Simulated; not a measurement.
# Charge state 0 of V_N in GaN (P6_3mc)

How does the lattice of GaN (P6_3mc) respond to V_N at charge 0, and which states lie at the filling edge? The model is a cell of 72 host atoms with 1 N taken out.

Method: plane-wave PAW DFT, r2SCAN and HSE06; relaxation and single points of a defect supercell.

## Step 1: The structure

The cell holds 71 atoms: 36 Ga and 35 N. Cell: a = 9.549 Å, b = 9.549 Å, c = 10.367 Å, α = 90.0°, β = 90.0°, γ = 120.0°. It derives from GaN (space group P6_3mc). Nearest the centre at fractional (0.556, 0.444, 0.438): Ga26 at 1.95 Å, Ga57 at 1.95 Å, Ga34 at 1.95 Å, Ga33 at 1.95 Å, N28 at 3.18 Å, N59 at 3.18 Å, N35 at 3.18 Å, N32 at 3.18 Å.

Coordinates:

```xyz
71
Lattice="9.5493 0.0000 0.0000 -4.7746 8.2699 0.0000 0.0000 0.0000 10.3672" Properties=species:S:1:pos:R:3 pbc="T T T"
Ga    1.5915    0.9189    2.5871
Ga    0.0000    1.8377    5.1789
N     1.5915    0.9189    4.5403
N     0.0000    1.8377    1.9485
Ga    1.5915    0.9189    7.7707
Ga    0.0000    1.8377   10.3625
N     1.5915    0.9189    9.7239
N     0.0000    1.8377    7.1321
Ga    0.0000    3.6755    2.5871
Ga   -1.5916    4.5944    5.1789
N     0.0000    3.6755    4.5403
N    -1.5916    4.5944    1.9485
Ga    0.0000    3.6755    7.7707
Ga   -1.5916    4.5944   10.3625
N     0.0000    3.6755    9.7239
N    -1.5916    4.5944    7.1321
Ga   -1.5916    6.4322    2.5871
Ga   -3.1831    7.3510    5.1789
N    -1.5916    6.4322    4.5403
N    -3.1831    7.3510    1.9485
Ga   -1.5916    6.4322    7.7707
Ga   -3.1831    7.3510   10.3625
N    -1.5916    6.4322    9.7239
N    -3.1831    7.3510    7.1321
Ga    4.7747    0.9189    2.5871
Ga    3.1831    1.8377    5.1789
N     4.7747    0.9189    4.5403
N     3.1831    1.8377    1.9485
Ga    4.7747    0.9189    7.7707
Ga    3.1831    1.8377   10.3625
N     4.7747    0.9189    9.7239
N     3.1831    1.8377    7.1321
Ga    3.1832    3.6755    2.5871
Ga    1.5915    4.5944    5.1789
N     1.5915    4.5944    1.9485
Ga    3.1832    3.6755    7.7707
Ga    1.5915    4.5944   10.3625
N     3.1832    3.6755    9.7239
N     1.5915    4.5944    7.1321
Ga    1.5916    6.4322    2.5871
Ga    0.0000    7.3510    5.1789
N     1.5916    6.4322    4.5403
N     0.0000    7.3510    1.9485
Ga    1.5916    6.4322    7.7707
Ga    0.0000    7.3510   10.3625
N     1.5916    6.4322    9.7239
N     0.0000    7.3510    7.1321
Ga    7.9577    0.9189    2.5871
Ga    6.3662    1.8377    5.1789
N     7.9577    0.9189    4.5403
N     6.3662    1.8377    1.9485
Ga    7.9577    0.9189    7.7707
Ga    6.3662    1.8377   10.3625
N     7.9577    0.9189    9.7239
N     6.3662    1.8377    7.1321
Ga    6.3662    3.6755    2.5871
Ga    4.7746    4.5944    5.1789
N     6.3662    3.6755    4.5403
N     4.7746    4.5944    1.9485
Ga    6.3662    3.6755    7.7707
Ga    4.7746    4.5944   10.3625
N     6.3662    3.6755    9.7239
N     4.7746    4.5944    7.1321
Ga    4.7746    6.4322    2.5871
Ga    3.1831    7.3510    5.1789
N     4.7746    6.4322    4.5403
N     3.1831    7.3510    1.9485
Ga    4.7746    6.4322    7.7707
Ga    3.1831    7.3510   10.3625
N     4.7746    6.4322    9.7239
N     3.1831    7.3510    7.1321
```

The host's dielectric constants go in as inputs: (5.84, 5.84, 6.02) for the electrons alone, (10.10, 10.10, 11.18) with the ions, computed on the host (DFPT, PBEsol).

The cell's shortest repeat is 9.5 Å.

Spin is on, and the cell's moment is fixed at 1 μB.

## Step 2: Relaxation, r2SCAN

Random displacements of about 0.05 Å break the site symmetry at the start, so that the relaxation can reach a distorted minimum if there is one. Forces are taken at one point at (¼, ¼, ¼). The electron count is odd, so at least one spin is unpaired; this run locks the moment at 1 μB.

File q0_M1.relax/input.yaml:

```yaml
crystal:
  lattice:
    - [3.18308641, 0.0, 0.0]
    - [-1.5915432, 2.75663369, 0.0]
    - [0.0, 0.0, 5.18358056]
  atoms:
    - { symbol: Ga, position: [0.666667, 0.333333, 0.499108] }
    - { symbol: Ga, position: [0.333333, 0.666667, 0.999108] }
    - { symbol: "N", position: [0.666667, 0.333333, 0.875892] }
    - { symbol: "N", position: [0.333333, 0.666667, 0.375892] }
  supercell: [3, 3, 2]
  defects: [{ vacancy: 34 }]
basis:
  ecutwfc: 500
  xc_grid: 2
hamiltonian:
  xc: r2scan
kpoints:
  mp_grid: { grid: [1, 1, 1], shift: [0.25, 0.25, 0.25] }
magnetization:
  spin_polarized: true
  initial_magnetization: 1
  spin_locking: { lock_magnetization: hard }
scf:
  occupations: { method: fixed }
  max_iter: 60
output:
  forces: true
  charged_corrections:
    epsilon: [5.84, 5.84, 6.02]
    static_epsilon: [10.1, 10.1, 11.18]
    defect_position: [0.555556, 0.444444, 0.437946]
relax:
  f_tol: 0.02
  max_steps: 60
  random_displacement: { amplitude: 0.05, seed: 2138 }
checkpoint:
  write: "../q0_M1.relax.run"
  compress: false
  write_wavefunctions: true
  write_every: 100000
```

Command:

```sh
dft run input.yaml --threads 32 --pin off --max-ram 84787MiB --backend cuda --events-out ev --progress --plain --runs-dir out --max-vram 78GiB
```

Numbers of over 12 decimals in the logs are rounded to 6 here.

The log of the run:

```text
[... repeated set-up lines and file paths are left out, and long positions are rounded to six places ...]
Warning: This run holds its total moment fixed (magnetization.spin_locking.lock_magnetization: hard) and mixes its density by anderson or broyden (scf.mixing.algorithm, typed or taken by auto). [...]
Engine: dft, aarch64-unknown-linux-gnu
Pseudopotentials: kind: paw
Pseudopotential: Ga, paw, valence charge 13, recommended cutoff 500 eV (meta_gga), Ga.paw
Pseudopotential: N, paw, valence charge 5, recommended cutoff 500 eV (meta_gga), N.paw
Functional definition: r2SCAN
  parameter k0 = 0.174
  parameter k1 = 0.065
  parameter a1 = 4.9479
  exchange = r2scan_x(k0 = k0, k1 = k1, a1 = a1)
  correlation = r2scan_c
[...]
Crystal: 71 atoms, lattice volume = 818.710 Å³
Basis set: ecut = 500 eV, 20899 PW (Γ), exchange–correlation on 144×144×160 points (8 copies of the dense FFT grid, shifted against one another)
Bands: 393, of which v1, the nominal top of the filled ones, is band 322 counted from 1 (321 counted from 0)
Symmetry: 1 space group operations
k-points: 1
Non-local potential: Ga, projectors of the file, l = 0: 2, l = 1: 2, l = 2: 3, l = 3: 1
Non-local potential: N, projectors of the file, l = 0: 2, l = 1: 2, l = 2: 1
PAW form: soft (Blöchl's): semilocal exchange-correlation on the pseudo side does not see the compensation charge
PAW frozen core: Ga, regenerated for the run's functional (the file was generated under x = pbe(κ = 0.804, μ = 0.219515), c = pbe(β = 0.066725))
PAW frozen core: N, regenerated for the run's functional (the file was generated under x = pbe(κ = 0.804, μ = 0.219515), c = pbe(β = 0.066725))
PAW one-centre angular grid: Ga, 590 points (default); XC on 160 Gauss nodes
PAW one-centre angular grid: N, 302 points (default); XC on 160 Gauss nodes
Initial density: superposition of atomic densities (chi_scale 0.1, normalization cell, long waves kept (reshape's long-wave potential 0.25 eV rms))
Starting moments: Σ|m| = 1 μB on 71 of 71 sites
Initial wavefunctions: pseudopotential atomic-orbital guess
[...]
Functional: x = r2scan, c = r2scan; τ floored in thin density (d = 2e-4 eV/Å³)
SCF iter   1: F=—  HF=-149975.504700 eV  |Δ(HF+E_count)|=         —  Δρ=5.31e-2 (↑5.14e-2 ↓5.31e-2)  dr2=8.11e1  dr2_τ=2.61e0  dr2_m=5.31e-2  M=1.000 μB ∫|m|=1.045 μB  Hψ=2131
preconditioner: auto → Resta (q_TF=auto, 2.621 Å⁻¹)  ε∞=4.4  [insulator: Δε(μ)=0.333 eV  Ē_g=17.819 eV  n_scr=236 (ndim 8)  ℏωp=32.9 eV  f_vac=0.000  ε∞_Penn≈4.4]
spin=Collinear: Resta preconditioning applied to the charge; magnetization (m = ρ↑ − ρ↓) channel mixes plain (no charge-response kernel on spin).
SCF iter   2: F=—  HF=-149962.520561 eV  |Δ(HF+E_count)|=    1.30e1  Δρ=3.23e-2 (↑3.23e-2 ↓3.19e-2)  dr2=2.79e1  dr2_τ=1.41e-1  dr2_m=3.66e-3  M=1.000 μB ∫|m|=1.216 μB  Hψ=1507  κ⁻¹=1.0e0(r=1)
[...]
SCF iter  14: F=-149960.413009 eV  HF=-149960.413009 eV  |Δ(HF+E_count)|=   5.51e-7  Δρ=4.46e-6 (↑4.46e-6 ↓3.74e-6)  dr2=3.83e-7  dr2_τ=1.85e-9  dr2_m=1.65e-8  M=1.000 μB ∫|m|=1.218 μB  Hψ=1720
SCF 1 converged in 14 iterations: F = -149960.413009 eV  dr2 = 3.83e-7
  greatest PAW one-centre occupation: 0.995 electrons in one spin orbital (limit 2), on the Ga atom at site 20 (counted from 0), in its partial waves of l = 2
relax step   1: F+E_penalty+E_count = -149960.41300883 eV  Δ(F+E_penalty+E_count) = +0.000e0 eV  max|allowed force component| = 1.694e0 eV/Å  Δτ_max = 0.0000 Å  (14 SCF iters, dr2 threshold 1.00e-5 eV, accepted)
[...]
Starting moments: Σ|m| = 1 μB on 71 of 71 sites; this step starts from the density that it was given
[...]
iter 1 solved again at ethr=4.91e-5 eV; its pass at ethr=3.10e-3 eV (dr2=3.16e-1 eV) is discarded
SCF iter   1: F=—  HF=-149961.316028 eV  |Δ(HF+E_count)|=         —  Δρ=5.07e-3 (↑4.61e-3 ↓5.07e-3)  dr2=3.17e-1  dr2_τ=2.90e-1  dr2_m=2.51e-3  M=1.000 μB ∫|m|=1.205 μB  Hψ=2304
[...]
SCF 2 converged in 8 iterations: F = -149961.715492 eV  dr2 = 1.45e-5
[...]
SCF 3 converged in 8 iterations: F = -149962.086062 eV  dr2 = 7.18e-6
[...]
SCF 4 converged in 9 iterations: F = -149962.197772 eV  dr2 = 9.90e-6
[...]
SCF 5 converged in 7 iterations: F = -149962.275935 eV  dr2 = 1.00e-5
[...]
SCF 6 converged in 9 iterations: F = -149962.294435 eV  dr2 = 6.07e-7
[...]
SCF 7 converged in 8 iterations: F = -149962.297241 eV  dr2 = 1.23e-7
[...]
SCF iter   8: F=-149962.297697 eV  HF=-149962.297697 eV  |Δ(HF+E_count)|=   5.01e-8  Δρ=1.02e-6 (↑1.02e-6 ↓9.75e-7)  dr2=2.45e-8  dr2_τ=1.82e-10  dr2_m=5.47e-10  M=1.000 μB ∫|m|=1.193 μB  Hψ=2081
SCF 8 converged in 8 iterations: F = -149962.297697 eV  dr2 = 2.45e-8
relax step   8: F+E_penalty+E_count = -149962.29769739 eV  Δ(F+E_penalty+E_count) = -4.564e-4 eV  max|allowed force component| = 8.588e-3 eV/Å  Δτ_max = 0.0055 Å  (8 SCF iters, accepted)
[...]
NSCF: frozen V_eff on 1 k-points
the band table was solved once a step of the walk had ended and its energy, with any forces and stress, was formed, with the checks that follow a solve (3800 applications of the Hamiltonian). They found nothing against the state; [...]
[...]
iter 1 solved again at ethr=3.88e-12 eV; its pass at ethr=3.10e-3 eV (dr2=2.50e-8 eV) is discarded
SCF iter   1: F=—  HF=-149962.297697 eV  |Δ(HF+E_count)|=         —  Δρ=1.02e-6 (↑1.02e-6 ↓9.75e-7)  dr2=2.45e-8  dr2_τ=1.82e-10  dr2_m=5.49e-10  M=1.000 μB ∫|m|=1.193 μB  Hψ=2823
[...]
SCF iter   2: F=-149962.297697 eV  HF=-149962.297697 eV  |Δ(HF+E_count)|=   2.22e-8  Δρ=7.26e-7 (↑7.26e-7 ↓6.86e-7)  dr2=1.40e-8  dr2_τ=7.53e-11  dr2_m=8.90e-11  M=1.000 μB ∫|m|=1.193 μB  Hψ=1650
SCF 9 converged in 2 iterations: F = -149962.297697 eV  dr2 = 1.40e-8
[...]
NSCF: frozen V_eff on 1 k-points
the band table was solved once a step of the walk had ended and its energy, with any forces and stress, was formed, with the checks that follow a solve (2902 applications of the Hamiltonian). They found nothing against the state; [...]
SCF converged after 2 iterations
Stability not checked: this state was not tested for a lower state beside it, because the mixer in use, unlike msr1, does not test its closes by its own steps (another_mixer; see scf.mixing.algorithm and scf.lower_state_search)
Magnetization: 1.0000 μB (322.0000 up, 321.0000 down)
Absolute magnetization: 1.1821 μB (∫|ρ↑−ρ↓|, with the PAW one-centre terms)
Spin contamination: 0.0081 ħ² per cell (⟨S²⟩ above its minimum at these occupations)
Per-site moments (μB) at R_I (Å): [(-0.000725163, 0.801299), (-0.000129136, 0.801543), (0.023878, 0.798196), [... 6 left out ...]
Free energy (F): -149962.297697 eV
Harris-Foulkes:  -149962.297697 eV  (|F-HF|=2.17e-8)
Internal energy: -149962.297697 eV  (E = F + TS)
E sigma→0 (E₀):  -149962.297697 eV
Fermi energy:    11.397117 (↑ 11.397117, ↓ 9.174935) eV
--- Per-component energies (eV) ---
  E_band       = -612.359755
  E_kinetic    = 8755.445983
  E_local      = -70340.989114  (includes V_loc(G=0)·N_el)
  E_nonlocal   = 17100.706207
  E_hartree    = 32464.943999
  E_xc         = -4322.171777
  E_vxc        = -5083.654562  (∫ρ·V_xc dr)
  E_paw        = -76806.331374  (= ΣΔE_a)
  E_vpaw       = -16251.420267  (= ΣTr[D̂ρ^β])
  E_aug_tail   = -0.000850  (compensation charges beyond the density's cutoff)
  E_vtau       = 277.665018  (kinetic-family band-sum trace: ∫τ·v_τ [+ j·A + Jᵃ·Aᵃ] dr)
  E_ewald      = -56789.355497
  E_core_change = -24.545275  (= ΣΔE_core)
  E_smearing   = -0.000000  (= −TS)
  E_closure    = -0.000000  (closes the sum)
  Σ components = -149962.297697   (vs F -149962.297697, Δ=0.00e0)
--- Forces (eV/Å), atoms counted from 1 ---
  atom   1  Ga     0.00294295    -0.00116223     0.00019631
  atom   2  Ga     0.00338332    -0.00392731     0.00164483
  [... 4 atoms left out ...]
  [... 65 more lines of this table ...]
  max |Σ_I F_I| component: 2.22e-3 eV/Å
--- Band table (eV) ---
  k-point 0 ↑: bands = ["-7.1801", "-6.9778", "-6.9579", "-6.8957", "-6.7405", "-6.7261", "-6.5855", "-6.5795", "-6.5523", "-6.4959", [... rest cut ...]
  k-point 0 ↓: bands = ["-7.1676", "-6.9701", "-6.9430", "-6.8807", "-6.7326", "-6.7033", "-6.5757", "-6.5690", "-6.5407", "-6.4784", [... rest cut ...]
--- Relaxed structure (8 steps of the walk, 8 accepted, 0 SCFs on fresh bases) ---
  F+E_penalty+E_count = -149962.29769739 eV   max|allowed force component| = 8.588e-3 eV/Å
  atoms:
    - { symbol: Ga, position: [0.218125, 0.106460, 0.249113] }
    - { symbol: Ga, position: [0.112554, 0.224069, 0.499669] }
    [... 4 atoms left out ...]
  [... 65 more lines of this table ...]
```

Elapsed: 11 s, on 1 × NVIDIA GB200 with 32 threads of Arm Neoverse V2, shared host; peak memory 2.5 GiB.

Step by step:

| step | energy less that of the first step (eV) | largest force component (eV/Å) |
| --- | --- | --- |
| 1 | 0.0000 | 1.6942 |
| 2 | -1.3025 | 0.8309 |
| 3 | -1.6731 | 0.8155 |
| 4 | -1.7848 | 0.4955 |
| 5 | -1.8629 | 0.1479 |
| 6 | -1.8814 | 0.0711 |
| 7 | -1.8842 | 0.0337 |
| 8 | -1.8847 | 0.0086 |

The atoms that moved most (Å, from the sites as typed, ahead of the random displacement, the mean shift of all atoms taken out):

| atom | dx | dy | dz | length |
| --- | --- | --- | --- | --- |
| Ga26 | -0.019 | 0.057 | -0.129 | 0.143 |
| Ga33 | -0.022 | -0.118 | 0.068 | 0.137 |
| Ga57 | -0.110 | 0.065 | 0.039 | 0.134 |
| Ga34 | 0.124 | 0.040 | 0.014 | 0.131 |
| N28 | -0.001 | -0.078 | -0.043 | 0.089 |
| N32 | 0.002 | 0.034 | -0.080 | 0.087 |
| N59 | -0.044 | -0.039 | 0.050 | 0.077 |
| N58 | -0.061 | 0.035 | 0.022 | 0.074 |

The largest force component ends at 0.0086 eV/Å, within the tolerance of 0.02 eV/Å. The energy fell by 1.88 eV, counted from the randomly displaced start.

Neighbours of the ideal centre at the end:

| atom | distance (Å) |
| --- | --- |
| Ga26 | 1.857 |
| Ga34 | 1.875 |
| Ga33 | 1.883 |
| Ga57 | 1.901 |
| N59 | 3.095 |
| N32 | 3.100 |
| N58 | 3.118 |
| N35 | 3.127 |
| N11 | 3.129 |
| N27 | 3.181 |

## Step 3: Levels and charges at this geometry

Defect states can disperse in a cell of this size, so the energy is taken again at a 2×2×2 shifted mesh, on the relaxed structure. This run also reports how far each state near the gap is spread, and the spin density at the nuclei.

The sampling is now a 2×2×2 shifted mesh.

File q0_M1.semi/input.yaml:

```yaml
crystal:
  checkpoint: "../q0_M1.relax.run"
  host: checkpoint
basis:
  ecutwfc: 500
  xc_grid: 2
hamiltonian:
  xc: r2scan
kpoints:
  mp_grid: { grid: [2, 2, 2], shift: [0.5, 0.5, 0.5] }
magnetization:
  spin_polarized: true
  initial_magnetization: 1
  spin_locking: { lock_magnetization: hard }
scf:
  occupations: { method: fixed }
  max_iter: 60
output:
  forces: true
  charged_corrections:
    epsilon: [5.84, 5.84, 6.02]
    static_epsilon: [10.1, 10.1, 11.18]
    defect_position: [0.555556, 0.444444, 0.437946]
  eigenvalues: true
  eigenstates: { localisation: true }
  efg: {}
checkpoint:
  read: "../q0_M1.relax.run"
  write: "../q0_M1.semi.run"
  compress: false
  write_wavefunctions: false
  write_every: 100000
```

The log of the run:

```text
[...]
crystal.checkpoint: the structure is that of <dir>, a `relax` run, at its step 8: its result, under r2scan at a charge of 0 e; 71 atoms read, 0 with a starting moment; crystal.structure_sha256 for this input is
[...]
device memory: the entry about to start is reckoned to put 25.0 GiB on a device that reports 169.0 GiB free (of which the cap on the GPU budget leaves the run 78.0 GiB)
GPU FFT provider: cuFFT
GPU libraries: cuBLAS 13.8.1, cuFFT 12.4.0, cuSOLVER 12.3.2
GPU matrix products: emulated (plane waves: as basis.precision tells), large ones in fixed point in workspaces of 1.00 GiB
Crystal: 71 atoms, lattice volume = 818.710 Å³
Basis set: ecut = 500 eV, 20899 PW (Γ), exchange–correlation on 144×144×160 points (8 copies of the dense FFT grid, shifted against one another)
Bands: 393, of which v1, the nominal top of the filled ones, is band 322 counted from 1 (321 counted from 0)
Symmetry: 1 space group operations
[...]
k-points: 4 of 8 (time reversal used)
[...]
Stability of the state it starts from, as read at its close in the collinear treatment: not read, because the mixer in use, unlike msr1, does not test its closes by its own steps (another_mixer); its run was given moments
[...]
GPU buffer pool allocated for 414720 grid points (all kernels)
GPU transforms: local potential: pruned to the plane-wave sphere, on 72×72×75; band sums: pruned to the plane-wave sphere, on 72×72×80
[...]
SCF iter  11: F=-149960.847798 eV  HF=-149960.847798 eV  |Δ(HF+E_count)|=   9.92e-9  Δρ=1.04e-6 (↑1.04e-6 ↓1.04e-6)  dr2=1.86e-8  dr2_τ=1.50e-10  dr2_m=2.74e-10  M=1.000 μB ∫|m|=1.177 μB  Hψ=7858
SCF 1 converged in 11 iterations: F = -149960.847798 eV  dr2 = 1.86e-8
[...]
this state was not tested for a lower state beside it, because the mixer in use, unlike msr1, does not test its closes by its own steps (another_mixer; see scf.mixing.algorithm and scf.lower_state_search)
SCF converged after 11 iterations
Magnetization: 1.0000 μB (322.0000 up, 321.0000 down)
Absolute magnetization: 1.1676 μB (∫|ρ↑−ρ↓|, with the PAW one-centre terms)
[...]
Per-site moments (μB) at R_I (Å): [(-0.000631758, 0.801299), (-3.2208826557824207e-5, 0.801543), (0.028294, 0.798196), [... 6 left out ...]
Free energy (F): -149960.847798 eV
[...]
Internal energy: -149960.847798 eV  (E = F + TS)
E sigma→0 (E₀):  -149960.847798 eV
Fermi energy:    11.689957 (↑ 11.689957, ↓ 9.222579) eV
[...]
--- Forces (eV/Å), atoms counted from 1 ---
  atom   1  Ga     0.02637421     0.02205136    -0.13431491
  atom   2  Ga    -0.06290914     0.05342478     0.05139086
  [... 4 atoms left out ...]
  [... 65 more lines of this table ...]
  max |Σ_I F_I| component: 2.23e-3 eV/Å
--- PAW observables at the nuclei: V_zz in 10²¹ V/m², potentials from the cell's mean, atoms counted from 1 ---
  [...]
--- Band table (eV; the first three rows and the last of 8) ---
[...]
```

Run time: 8.4 s. Hardware: 1 × NVIDIA GB200 with 32 threads; peak memory 2.5 GiB; 2 min of CPU time.

Reading the cycles: dr2 is the Hartree energy of the density residual (eV), the measure of convergence; HF is the Harris–Foulkes estimate of the energy, which meets the free energy F at convergence.

Under r2SCAN at a 2×2×2 shifted mesh the largest force component on this structure is 0.14 eV/Å, so it isn't at rest in these settings.

States next to the filling edge at the first k-point, on the run's own zero (eigenstates.tsv). The participation number counts the atoms that a state is spread over, of 71; bands count from 0.

| spin | band | energy (eV) | occupation | participation | largest share on | share |
| --- | --- | --- | --- | --- | --- | --- |
| down | 315 | 8.723 | 1.00 | 41.7 | N38 | 0.05 |
| down | 316 | 8.744 | 1.00 | 44.0 | N31 | 0.04 |
| down | 317 | 8.810 | 1.00 | 41.3 | N16 | 0.04 |
| down | 318 | 8.980 | 1.00 | 44.8 | N54 | 0.04 |
| down | 319 | 9.031 | 1.00 | 45.6 | N54 | 0.03 |
| down | 320 | 9.177 | 1.00 | 22.0 | Ga26 | 0.09 |
| down | 321 | 12.245 | 0.00 | 12.7 | Ga57 | 0.18 |
| down | 322 | 12.754 | 0.00 | 12.7 | Ga34 | 0.20 |
| down | 323 | 12.822 | 0.00 | 14.0 | Ga26 | 0.15 |
| down | 324 | 13.537 | 0.00 | 65.6 | Ga57 | 0.04 |
| down | 325 | 14.201 | 0.00 | 60.3 | Ga14 | 0.03 |
| up | 316 | 8.728 | 1.00 | 45.1 | N31 | 0.04 |
| up | 317 | 8.799 | 1.00 | 41.5 | N43 | 0.04 |
| up | 318 | 8.947 | 1.00 | 45.3 | N66 | 0.05 |
| up | 319 | 9.002 | 1.00 | 48.7 | N28 | 0.03 |
| up | 320 | 9.069 | 1.00 | 42.6 | Ga26 | 0.05 |
| up | 321 | 11.408 | 1.00 | 11.8 | Ga57 | 0.17 |
| up | 322 | 12.592 | 0.00 | 13.6 | Ga34 | 0.17 |
| up | 323 | 12.712 | 0.00 | 13.8 | Ga26 | 0.16 |
| up | 324 | 13.470 | 0.00 | 67.5 | Ga57 | 0.02 |
| up | 325 | 14.180 | 0.00 | 60.8 | Ga14 | 0.03 |
| up | 326 | 14.272 | 0.00 | 61.2 | N38 | 0.03 |

Under r2SCAN at the first k-point of a 2×2×2 shifted mesh, the highest filled state is spin up, spread over 12 of 71 atoms, and the lowest empty one, 0.84 eV above it, is spin down, spread over 13 of 71 atoms.

The largest moments in the atoms' spheres: N28 0.06, N63 0.04, N66 0.04, Ga57 0.03, N42 0.03, Ga33 0.03 μB.

Isotropic hyperfine couplings from the contact spin densities (Fermi contact term with core polarisation, no dipolar part), the largest:

| atom | isotope | distance from the centre (Å) | contact spin density (e/Å³) | A (MHz) |
| --- | --- | --- | --- | --- |
| Ga57 | 69Ga | 1.90 | 6.02 | 959.7 |
| Ga33 | 69Ga | 1.88 | 5.79 | 923.1 |
| Ga26 | 69Ga | 1.86 | 4.12 | 657.6 |
| Ga34 | 69Ga | 1.87 | 3.86 | 616.1 |
| Ga18 | 69Ga | 4.90 | 0.688 | 109.7 |
| Ga30 | 69Ga | 4.93 | 0.507 | 80.9 |
| Ga41 | 69Ga | 4.90 | 0.495 | 78.9 |
| Ga13 | 69Ga | 4.54 | 0.241 | 38.4 |
| Ga60 | 69Ga | 4.55 | 0.218 | 34.7 |
| N28 | 14N | 3.25 | 0.711 | 34.1 |

[end of part 1 of 2]

[Logs are printed without paths, hosts, clocks, repeated set-up lines and the standing remarks that a program may print on its own settings, such as how far it seeks lower states.]

[Hosts, paths, dates, database ids (printed as entryN), source tags and the programs' standing remarks are cut or masked in the printed files.]

[A defect's name tells the site on which it was built; relaxed atoms can leave that site.]

[For some hosts the program warned that the k-mesh of the response run may be too coarse for force constants and the static dielectric constant; such warnings are not shown here.]
